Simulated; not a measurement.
# NMR shift of metallic InCu2 from a Zeeman field

Wanted: spin susceptibility and spin part of the Knight shift of InCu2, from the response to a Zeeman field.

Program: an electronic-structure code. Level of theory: DFT, PBE, plane-wave PAW, default files (PAW set soft_2), collinear spin, scalar-relativistic. Results are calculated unless marked as measured.

## (1) The starting structure

Symmetry: P6_3/mmc, No. 194, hexagonal system. Conventional cell: a = 4.294 Å, b = 4.294 Å, c = 5.233 Å, α = 90.00°, β = 90.00°, γ = 120.00°. Nearest to In lie 11 Cu at 2.48 to 2.80 Å. Cu has 8 Cu at 2.62 to 2.80 Å and 6 In at 2.80 Å nearest. Cu has 5 In at 2.48 to 2.62 Å and 6 Cu at 2.80 Å nearest. Farther neighbours are not listed.

The cell is an entry of the Crystallography Open Database; it need not be the form that is stable at ambient conditions.

## (2) Applying a field to the spins

A field acting on the spins alone polarises the electrons at the Fermi level, and through exchange the cores. The spin density that this leaves at a nucleus gives the contact field (2μ₀/3) μB ρ_s, and its ratio to B is the isotropic contact shift K; the spin-dipolar anisotropy is not included. The field, 300 T, is far above laboratory fields so that the moment stands clear of numerical noise; it splits the spins by 35 meV, against a smearing of 50 meV. The net moment comes from states near the Fermi level, so the mesh must be dense.

File input.yaml:

```yaml
crystal:
  lattice:
    - [4.2943, 0.0, 0.0]
    - [-2.14715, 3.7189728915, 0.0]
    - [0.0, 0.0, 5.2328]
  atoms:
    - { symbol: In, position: [0.6666666667, 0.3333333333, 0.25] }
    - { symbol: In, position: [0.3333333333, 0.6666666667, 0.75] }
    - { symbol: Cu, position: [0.0, 0.0, 0.5] }
    - { symbol: Cu, position: [0.0, 0.0, 0.0] }
    - { symbol: Cu, position: [0.6666666667, 0.3333333333, 0.75] }
    - { symbol: Cu, position: [0.3333333333, 0.6666666667, 0.25] }
kpoints:
  mp_grid: { grid: [9, 9, 7] }
scf:
  lower_state_search: "off"
  occupations: { method: fermi_dirac, width: 0.05 }
  convergence: { dr2_threshold: 1.0e-10 }
hamiltonian:
  xc: pbe
output:
  efg:
    contact_densities: true
    quadrupole_moments_barn: { In: 0.772, Cu: -0.22 }
  forces: false
  dos: { de: 0.02 }
  write_density: true
  write_potential: true
  elf: true
  volumetric_format: npy
magnetization:
  spin_polarized: true
  magnetic_field: 300
```

Run with:

```console
$ dft run input.yaml --threads 4 --pin off --max-ram 8192MiB --backend cpu --events-out ev --progress --plain --runs-dir out
```

Numbers of over 12 decimals in the logs are rounded to 6 here.

What it wrote:

```text
[a pick of lines, long numbers rounded; other set-up, energy and force rows are left out]
Functional definition: PBE
Basis set: ecut = 420 eV, 1607 PW (Γ)
Symmetry: 24 space group operations
k-points: 48 of 567
SCF iter   1: F=—  HF=-37700.609530 eV  |F-HF|=—  |Δ(HF+E_count)|=         —  Δρ=1.19e-1 (↑1.19e-1 ↓1.19e-1)  dr2=3.22e1  dr2_m=1.19e-4  M=0.022 μB ∫|m|=0.022 μB  β_m=1.00  ethr=3.10e-3  ⟨swp⟩=6.0  Hψ=20783  notcnv=0  defer=16
preconditioner: auto → Kerker (q_TF=auto, 2.820 Å⁻¹)  [metal: Δε(μ)=0.045 eV  Ē_g=11.979 eV  σ=0.050 eV  W_gap=0.22  n_scr=22 (ndim 8)  ℏωp=34.0 eV  f_vac=0.000  D(μ)=1.25/eV (n_scr^D=2)]
SCF iter   2: F=—  HF=-37694.651858 eV  |F-HF|=—  |Δ(HF+E_count)|=    5.96e0  Δρ=3.79e-2 (↑2.98e-2 ↓3.79e-2)  dr2=1.04e0  dr2_m=6.15e-1  M=2.305 μB ∫|m|=2.305 μB  ethr=3.10e-3  ⟨swp⟩=2.9  Hψ=12775  notcnv=0  defer=347
SCF iter   3: F=—  HF=-37696.359203 eV  |F-HF|=—  |Δ(HF+E_count)|=         —  Δρ=3.41e-2 (↑3.41e-2 ↓3.16e-2)  dr2=7.98e-1  dr2_m=5.76e-1  M=0.162 μB ∫|m|=0.191 μB  β_m=0.30  ethr=1.02e-3  ⟨swp⟩=2.2  Hψ=7621  notcnv=0  defer=342
SCF iter   4: F=—  HF=-37695.851826 eV  |F-HF|=—  |Δ(HF+E_count)|=   5.07e-1  Δρ=3.72e-2 (↑3.72e-2 ↓1.59e-2)  dr2=1.42e0  dr2_m=2.90e-1  M=0.118 μB ∫|m|=0.141 μB  β_m=0.30  ethr=7.83e-4  ⟨swp⟩=2.0  Hψ=10253  notcnv=0  defer=342
SCF iter   5: F=—  HF=-37695.654648 eV  |F-HF|=—  |Δ(HF+E_count)|=   1.97e-1  Δρ=2.41e-2 (↑2.41e-2 ↓1.34e-2)  dr2=6.18e-1  dr2_m=1.47e-1  M=0.093 μB ∫|m|=0.109 μB  β_m=0.30  ethr=7.83e-4  ⟨swp⟩=2.0  Hψ=7548  notcnv=0  defer=381
SCF iter   6: F=—  HF=-37695.494601 eV  |F-HF|=—  |Δ(HF+E_count)|=         —  Δρ=1.44e-2 (↑1.44e-2 ↓1.40e-2)  dr2=3.77e-1  dr2_m=2.92e-5  M=0.017 μB ∫|m|=0.017 μB  β_m=1.00  ethr=6.06e-4  ⟨swp⟩=5.1  Hψ=14213  notcnv=0  defer=232
SCF iter   7: F=—  HF=-37695.520404 eV  |F-HF|=—  |Δ(HF+E_count)|=   2.58e-2  Δρ=9.38e-3 (↑9.32e-3 ↓9.38e-3)  dr2=1.78e-1  dr2_m=8.79e-7  M=0.019 μB ∫|m|=0.019 μB  β_m=1.00  ethr=3.70e-4  ⟨swp⟩=2.0  Hψ=7582  notcnv=0  defer=381
SCF iter   8: F=—  HF=-37695.495072 eV  |F-HF|=—  |Δ(HF+E_count)|=   2.53e-2  Δρ=2.73e-3 (↑2.73e-3 ↓2.73e-3)  dr2=2.40e-2  dr2_m=1.66e-8  M=0.019 μB ∫|m|=0.019 μB  β_m=1.00  ethr=1.74e-4  ⟨swp⟩=2.0  Hψ=6240  notcnv=0  defer=382
SCF iter   9: F=—  HF=-37695.473982 eV  |F-HF|=—  |Δ(HF+E_count)|=   2.11e-2  Δρ=1.61e-3 (↑1.61e-3 ↓1.61e-3)  dr2=3.06e-3  dr2_m=2.70e-8  M=0.019 μB ∫|m|=0.019 μB  β_m=0.30  ethr=2.35e-5  ⟨swp⟩=1.2  Hψ=5655  notcnv=0  defer=382
SCF iter  10: F=—  HF=-37695.488674 eV  |F-HF|=—  |Δ(HF+E_count)|=   1.47e-2  Δρ=3.00e-4 (↑3.00e-4 ↓2.92e-4)  dr2=2.37e-4  dr2_m=7.48e-8  M=0.019 μB ∫|m|=0.019 μB  β_m=0.30  ethr=3.00e-6  ⟨swp⟩=2.0  Hψ=11132  notcnv=0  defer=382
[...]
SCF iter  12: F=—  HF=-37695.488472 eV  |F-HF|=—  |Δ(HF+E_count)|=   3.75e-5  Δρ=9.44e-5 (↑9.44e-5 ↓8.02e-5)  dr2=1.43e-5  dr2_m=4.86e-8  M=0.019 μB ∫|m|=0.019 μB  β_m=0.30  ethr=1.28e-7  ⟨swp⟩=2.0  Hψ=8911  notcnv=0  defer=382
SCF iter  13: F=—  HF=-37695.488480 eV  |F-HF|=—  |Δ(HF+E_count)|=   8.50e-6  Δρ=7.00e-5 (↑7.00e-5 ↓5.81e-5)  dr2=8.62e-6  dr2_m=3.49e-8  M=0.019 μB ∫|m|=0.019 μB  β_m=0.63  ethr=1.40e-8  ⟨swp⟩=2.0  Hψ=7119  notcnv=0  defer=382
SCF iter  14: F=—  HF=-37695.488499 eV  |F-HF|=—  |Δ(HF+E_count)|=   1.83e-5  Δρ=1.02e-4 (↑1.02e-4 ↓9.92e-5)  dr2=2.31e-5  dr2_m=1.61e-9  M=0.019 μB ∫|m|=0.019 μB  β_m=0.52  ethr=8.45e-9  ⟨swp⟩=2.0  Hψ=10267  notcnv=0  defer=382
SCF iter  15: F=—  HF=-37695.488492 eV  |F-HF|=—  |Δ(HF+E_count)|=   6.40e-6  Δρ=1.66e-5 (↑1.64e-5 ↓1.66e-5)  dr2=4.54e-7  dr2_m=5.40e-11  M=0.019 μB ∫|m|=0.019 μB  β_m=0.63  ethr=8.45e-9  ⟨swp⟩=2.0  Hψ=10256  notcnv=0  defer=382
SCF iter  16: F=—  HF=-37695.488494 eV  |F-HF|=—  |Δ(HF+E_count)|=   1.92e-6  Δρ=1.92e-5 (↑1.84e-5 ↓1.92e-5)  dr2=6.08e-7  dr2_m=2.69e-10  M=0.019 μB ∫|m|=0.019 μB  β_m=0.49  ethr=4.45e-10  ⟨swp⟩=2.0  Hψ=10468  notcnv=0  defer=382
SCF iter  17: F=—  HF=-37695.488494 eV  |F-HF|=—  |Δ(HF+E_count)|=   4.69e-8  Δρ=4.35e-6 (↑4.00e-6 ↓4.35e-6)  dr2=5.41e-8  dr2_m=4.34e-10  M=0.019 μB ∫|m|=0.019 μB  β_m=0.74  ethr=4.45e-10  ⟨swp⟩=2.0  Hψ=10445  notcnv=0  defer=382
SCF iter  18: F=—  HF=-37695.488494 eV  |F-HF|=—  |Δ(HF+E_count)|=   1.07e-8  Δρ=1.52e-6 (↑1.50e-6 ↓1.52e-6)  dr2=1.07e-8  dr2_m=7.78e-11  M=0.019 μB ∫|m|=0.019 μB  β_m=0.87  ethr=5.31e-11  ⟨swp⟩=1.5  Hψ=5883  notcnv=0  defer=382
SCF iter  19: F=—  HF=-37695.488494 eV  |F-HF|=—  |Δ(HF+E_count)|=   2.46e-9  Δρ=4.31e-7 (↑4.25e-7 ↓4.31e-7)  dr2=5.97e-10  dr2_m=3.81e-14  M=0.019 μB ∫|m|=0.019 μB  β_m=0.93  ethr=1.05e-11  ⟨swp⟩=2.0  Hψ=8084  notcnv=0  defer=382
SCF iter  20: F=-37695.488494 eV  HF=-37695.488494 eV  |F-HF|=1.02e-10  |Δ(HF+E_count)|=  7.28e-11  Δρ=1.56e-7 (↑1.51e-7 ↓1.56e-7)  dr2=8.43e-11  dr2_m=1.18e-13  M=0.019 μB ∫|m|=0.019 μB  β_m=0.88  ethr=1.00e-12  ⟨swp⟩=6.7  Hψ=21972  notcnv=0
SCF iter  21: F=-37695.488494 eV  HF=-37695.488494 eV  |F-HF|=0.00e0  |Δ(HF+E_count)|=  2.91e-11  Δρ=2.75e-8 (↑2.75e-8 ↓2.17e-8)  dr2=1.60e-12  dr2_m=3.43e-14  M=0.019 μB ∫|m|=0.019 μB  ethr=1.00e-12  ⟨swp⟩=1.0  Hψ=11909  notcnv=0
SCF converged after 21 iterations
Magnetization: 0.0193 μB (51.0096 up, 50.9904 down)
Absolute magnetization: 0.0193 μB (∫|ρ↑−ρ↓|)
Per-site moments (μB) at R_I (Å): [(0.000985888, 1.022718), (0.000985888, 1.022718), (0.00234318, 1.079265), (0.00234318, 1.079265), (0.00210391, 1.022718), (0.00210391, 1.022718)]
Free energy (F): -37695.488494 eV
Fermi energy:    16.927657 eV
--- PAW observables at the nuclei: V_zz in 10²¹ V/m², potentials from the cell's mean, atoms counted from 1 ---
  atom   1  In V_zz =    +7.132830   η = 0.0000   by run symmetry: allowed   C_q = +133.1477 MHz
            electrostatic potential = -7945.593464 V   contact ρ = 1133008.819855 e/Å³   contact ρ_s (e/Å³): all electrons +0.075970, valence +0.075151
  atom   2  In V_zz =    +7.132830   η = 0.0000   by run symmetry: allowed   C_q = +133.1477 MHz
            electrostatic potential = -7945.593464 V   contact ρ = 1133008.819855 e/Å³   contact ρ_s (e/Å³): all electrons +0.075970, valence +0.075151
  atom   3  Cu V_zz =    -1.547634   η = 0.0000   by run symmetry: allowed   C_q = +8.2328 MHz
            electrostatic potential = -3763.441640 V   contact ρ = 147553.928453 e/Å³   contact ρ_s (e/Å³): all electrons +0.034615, valence +0.038456
  atom   4  Cu V_zz =    -1.547634   η = 0.0000   by run symmetry: allowed   C_q = +8.2328 MHz
            electrostatic potential = -3763.441640 V   contact ρ = 147553.928453 e/Å³   contact ρ_s (e/Å³): all electrons +0.034615, valence +0.038456
  atom   5  Cu V_zz =    +1.927490   η = 0.0000   by run symmetry: allowed   C_q = -10.2534 MHz
            electrostatic potential = -3763.220554 V   contact ρ = 147562.618173 e/Å³   contact ρ_s (e/Å³): all electrons +0.032415, valence +0.036064
  atom   6  Cu V_zz =    +1.927490   η = 0.0000   by run symmetry: allowed   C_q = -10.2534 MHz
            electrostatic potential = -3763.220554 V   contact ρ = 147562.618173 e/Å³   contact ρ_s (e/Å³): all electrons +0.032415, valence +0.036064
--- Band table (eV; the first three rows and the last of 96) ---
  k-point 0 ↑: bands = ["-96.6044", "-96.6044", "-96.2703", "-96.2671", "-53.9894", "-53.9894", "-53.9894", "-53.9894", "-53.9818", "-53.9811", "-53.6580", "-53.6517", "-53.6517", "-53.6483", "-53.6483", "-53.6154", "1.7621", "1.8840", "1.8840", "1.8894", "1.9096", "1.9096", "1.9191", "1.9191", "2.0942", "2.0942", "5.7175", "10.4349", "11.3441", "12.0366", "12.0366", "12.5486", "12.5928", "12.5928", "12.6716", "12.67 [...]
  k-point 1 ↑: bands = ["-96.6044", "-96.6044", "-96.2702", "-96.2673", "-53.9894", "-53.9894", "-53.9894", "-53.9894", "-53.9818", "-53.9812", "-53.6559", "-53.6515", "-53.6515", "-53.6485", "-53.6485", "-53.6175", "1.7745", "1.8650", "1.8650", "1.8902", "1.9106", "1.9106", "1.9400", "1.9400", "2.0925", "2.0925", "5.8388", "9.7237", "11.7520", "12.0469", "12.0469", "12.4990", "12.4990", "12.5846", "12.7329", "12.732 [...]
  k-point 2 ↑: bands = ["-96.6044", "-96.6044", "-96.2697", "-96.2677", "-53.9894", "-53.9894", "-53.9894", "-53.9894", "-53.9818", "-53.9813", "-53.6511", "-53.6511", "-53.6500", "-53.6489", "-53.6489", "-53.6234", "1.8065", "1.8517", "1.8517", "1.8880", "1.8903", "1.8903", "1.9852", "1.9852", "2.0838", "2.0838", "6.2030", "8.6421", "12.0802", "12.0802", "12.1405", "12.3638", "12.3638", "12.6427", "12.7821", "12.782 [...]
  k-point 47 ↓: bands = ["-96.5679", "-96.5679", "-96.2325", "-96.2318", "-53.9530", "-53.9530", "-53.9527", "-53.9527", "-53.9455", "-53.9455", "-53.6138", "-53.6138", "-53.6130", "-53.6130", "-53.6049", "-53.5955", "1.9074", "1.9074", "1.9316", "1.9520", "1.9623", "1.9623", "1.9628", "2.0353", "2.0405", "2.0405", "9.8252", "9.8252", "10.9911", "10.9911", "11.2872", "11.8812", "12.6254", "12.6254", "12.9628", "12.96 [...]
```

Elapsed: 20 s, on 4 threads of Arm Neoverse V1, shared host; peak memory 0.72 GiB.

The moment is 0.0193 μB a cell, a spin susceptibility of 5.99 × 10⁻⁶ emu per mole of atoms. With 7.769 T for 1 e/Å³:

```csv
site,nucleus,contact shift (ppm),from valence states,rest (mostly cores)
In,115In,1970,1950,21
Cu(1),63Cu,896,996,-99
Cu(2),63Cu,839,934,-94
```

The split depends on the files: semicore shells that they treat as valence count in the first part.

## (3) Is the response linear?

The shift is a ratio that holds only while the moment grows in step with the field, so the field is doubled.

Changes to input.yaml since step 2:

```diff
@@ -25,9 +25,4 @@
   forces: false
-  dos: { de: 0.02 }
-  write_density: true
-  write_potential: true
-  elf: true
-  volumetric_format: npy
 magnetization:
   spin_polarized: true
-  magnetic_field: 300
+  magnetic_field: 600
```

What it wrote:

```text
[a pick of lines, long numbers rounded; other set-up, energy and force rows are left out]
[...]
Basis set: ecut = 420 eV, 1607 PW (Γ)
[... 1 set-up line as in the run before ...]
k-points: 48 of 567
[...]
SCF converged after 22 iterations
Magnetization: 0.0379 μB (51.0189 up, 50.9811 down)
Absolute magnetization: 0.0379 μB (∫|ρ↑−ρ↓|, with the PAW one-centre terms)
Per-site moments (μB) at R_I (Å): [(0.00194027, 1.022718), (0.00194027, 1.022718), (0.00458948, 1.079265), (0.00458948, 1.079265), (0.00412738, 1.022718), (0.00412738, 1.022718)]
Free energy (F): -37695.488992 eV
Fermi energy:    16.930397 eV
[...]
atom   1  In V_zz =    +7.122016   η = 0.0000   by run symmetry: allowed   C_q = +132.9458 MHz
[...]
atom   2  In V_zz =    +7.122016   η = 0.0000   by run symmetry: allowed   C_q = +132.9458 MHz
[...]
atom   3  Cu V_zz =    -1.551958   η = 0.0000   by run symmetry: allowed   C_q = +8.2558 MHz
[...]
atom   4  Cu V_zz =    -1.551958   η = 0.0000   by run symmetry: allowed   C_q = +8.2558 MHz
[...]
atom   5  Cu V_zz =    +1.922633   η = 0.0000   by run symmetry: allowed   C_q = -10.2276 MHz
[...]
atom   6  Cu V_zz =    +1.922633   η = 0.0000   by run symmetry: allowed   C_q = -10.2276 MHz
[...]
```

It took 18 s on 4 threads; peak memory 0.66 GiB.

The moment goes from 0.0193 to 0.0379 μB, a factor of 1.96, and the shift of In from 1970 to 1940 ppm. The response is not linear at these fields: Cu(1) moves by -32 ppm, so the values depend on the field used.

## (4) Other settings

Each row names what differs in the settings from the first run, the PAW files staying the same unless named (PBE, default files (PAW set soft_2), mesh 9×9×7, fermi dirac smearing of 0.05 eV, cutoff 420 eV, 300 T). Shifts in ppm; times on 4 threads of Arm Neoverse V1, shared host.

| run | time | χ_s (10⁻⁶ emu/mol) | In | Cu(1) | Cu(2) |
| --- | --- | --- | --- | --- | --- |
| first run | 20 s | 5.99 | 1970 | 896 | 839 |
| volume × 1.040 | 20 s | 6.34 | 2260 | 896 | 890 |
| mesh 12×12×8 | 32 s | 9.16 | 3430 | 556 | 1470 |
| fermi dirac 0.1 eV | 19 s | 5.55 | 2430 | 533 | 949 |

## (5) Results

```json
{
  "115In contact shift": "1970 ppm",
  "63Cu contact shift, Cu(1)": "896 ppm",
  "63Cu contact shift, Cu(2)": "839 ppm",
  "spin susceptibility": "5.99 × 10⁻⁶ emu per mole of atoms"
}
```

In words: The spin part of the Knight shift is 1970 ppm on In, 896 ppm on Cu(1) and 839 ppm on Cu(2) in the first run. For its size, with shifts under 60 ppm counted as 60, Cu(2) moves most with the settings. Widening the smearing to 0.1 eV changes the shift of Cu(2) by +13 %. The finer mesh 12×12×8 changes the shift of Cu(2) by +76 %; at least one site moves by over 5 %, so the first run is not converged in the mesh. Over the rows of this table on the first cell the shift spans 1970 to 3430 ppm on In, 533 to 896 ppm on Cu(1) and 839 to 1470 ppm on Cu(2). 1 further run of this session (failed, refused or on trial settings) is not shown. The orbital shift is left out; on d- and f-block metals such as Cu it can be large. Spin-orbit coupling is missing.

[Logs are printed without paths, hosts, clocks, repeated set-up lines and the standing remarks that a program may print on its own settings, such as how far it seeks lower states.]

[Hosts, paths, dates, database ids (printed as entryN), source tags and the programs' standing remarks are cut or masked in the printed files.]
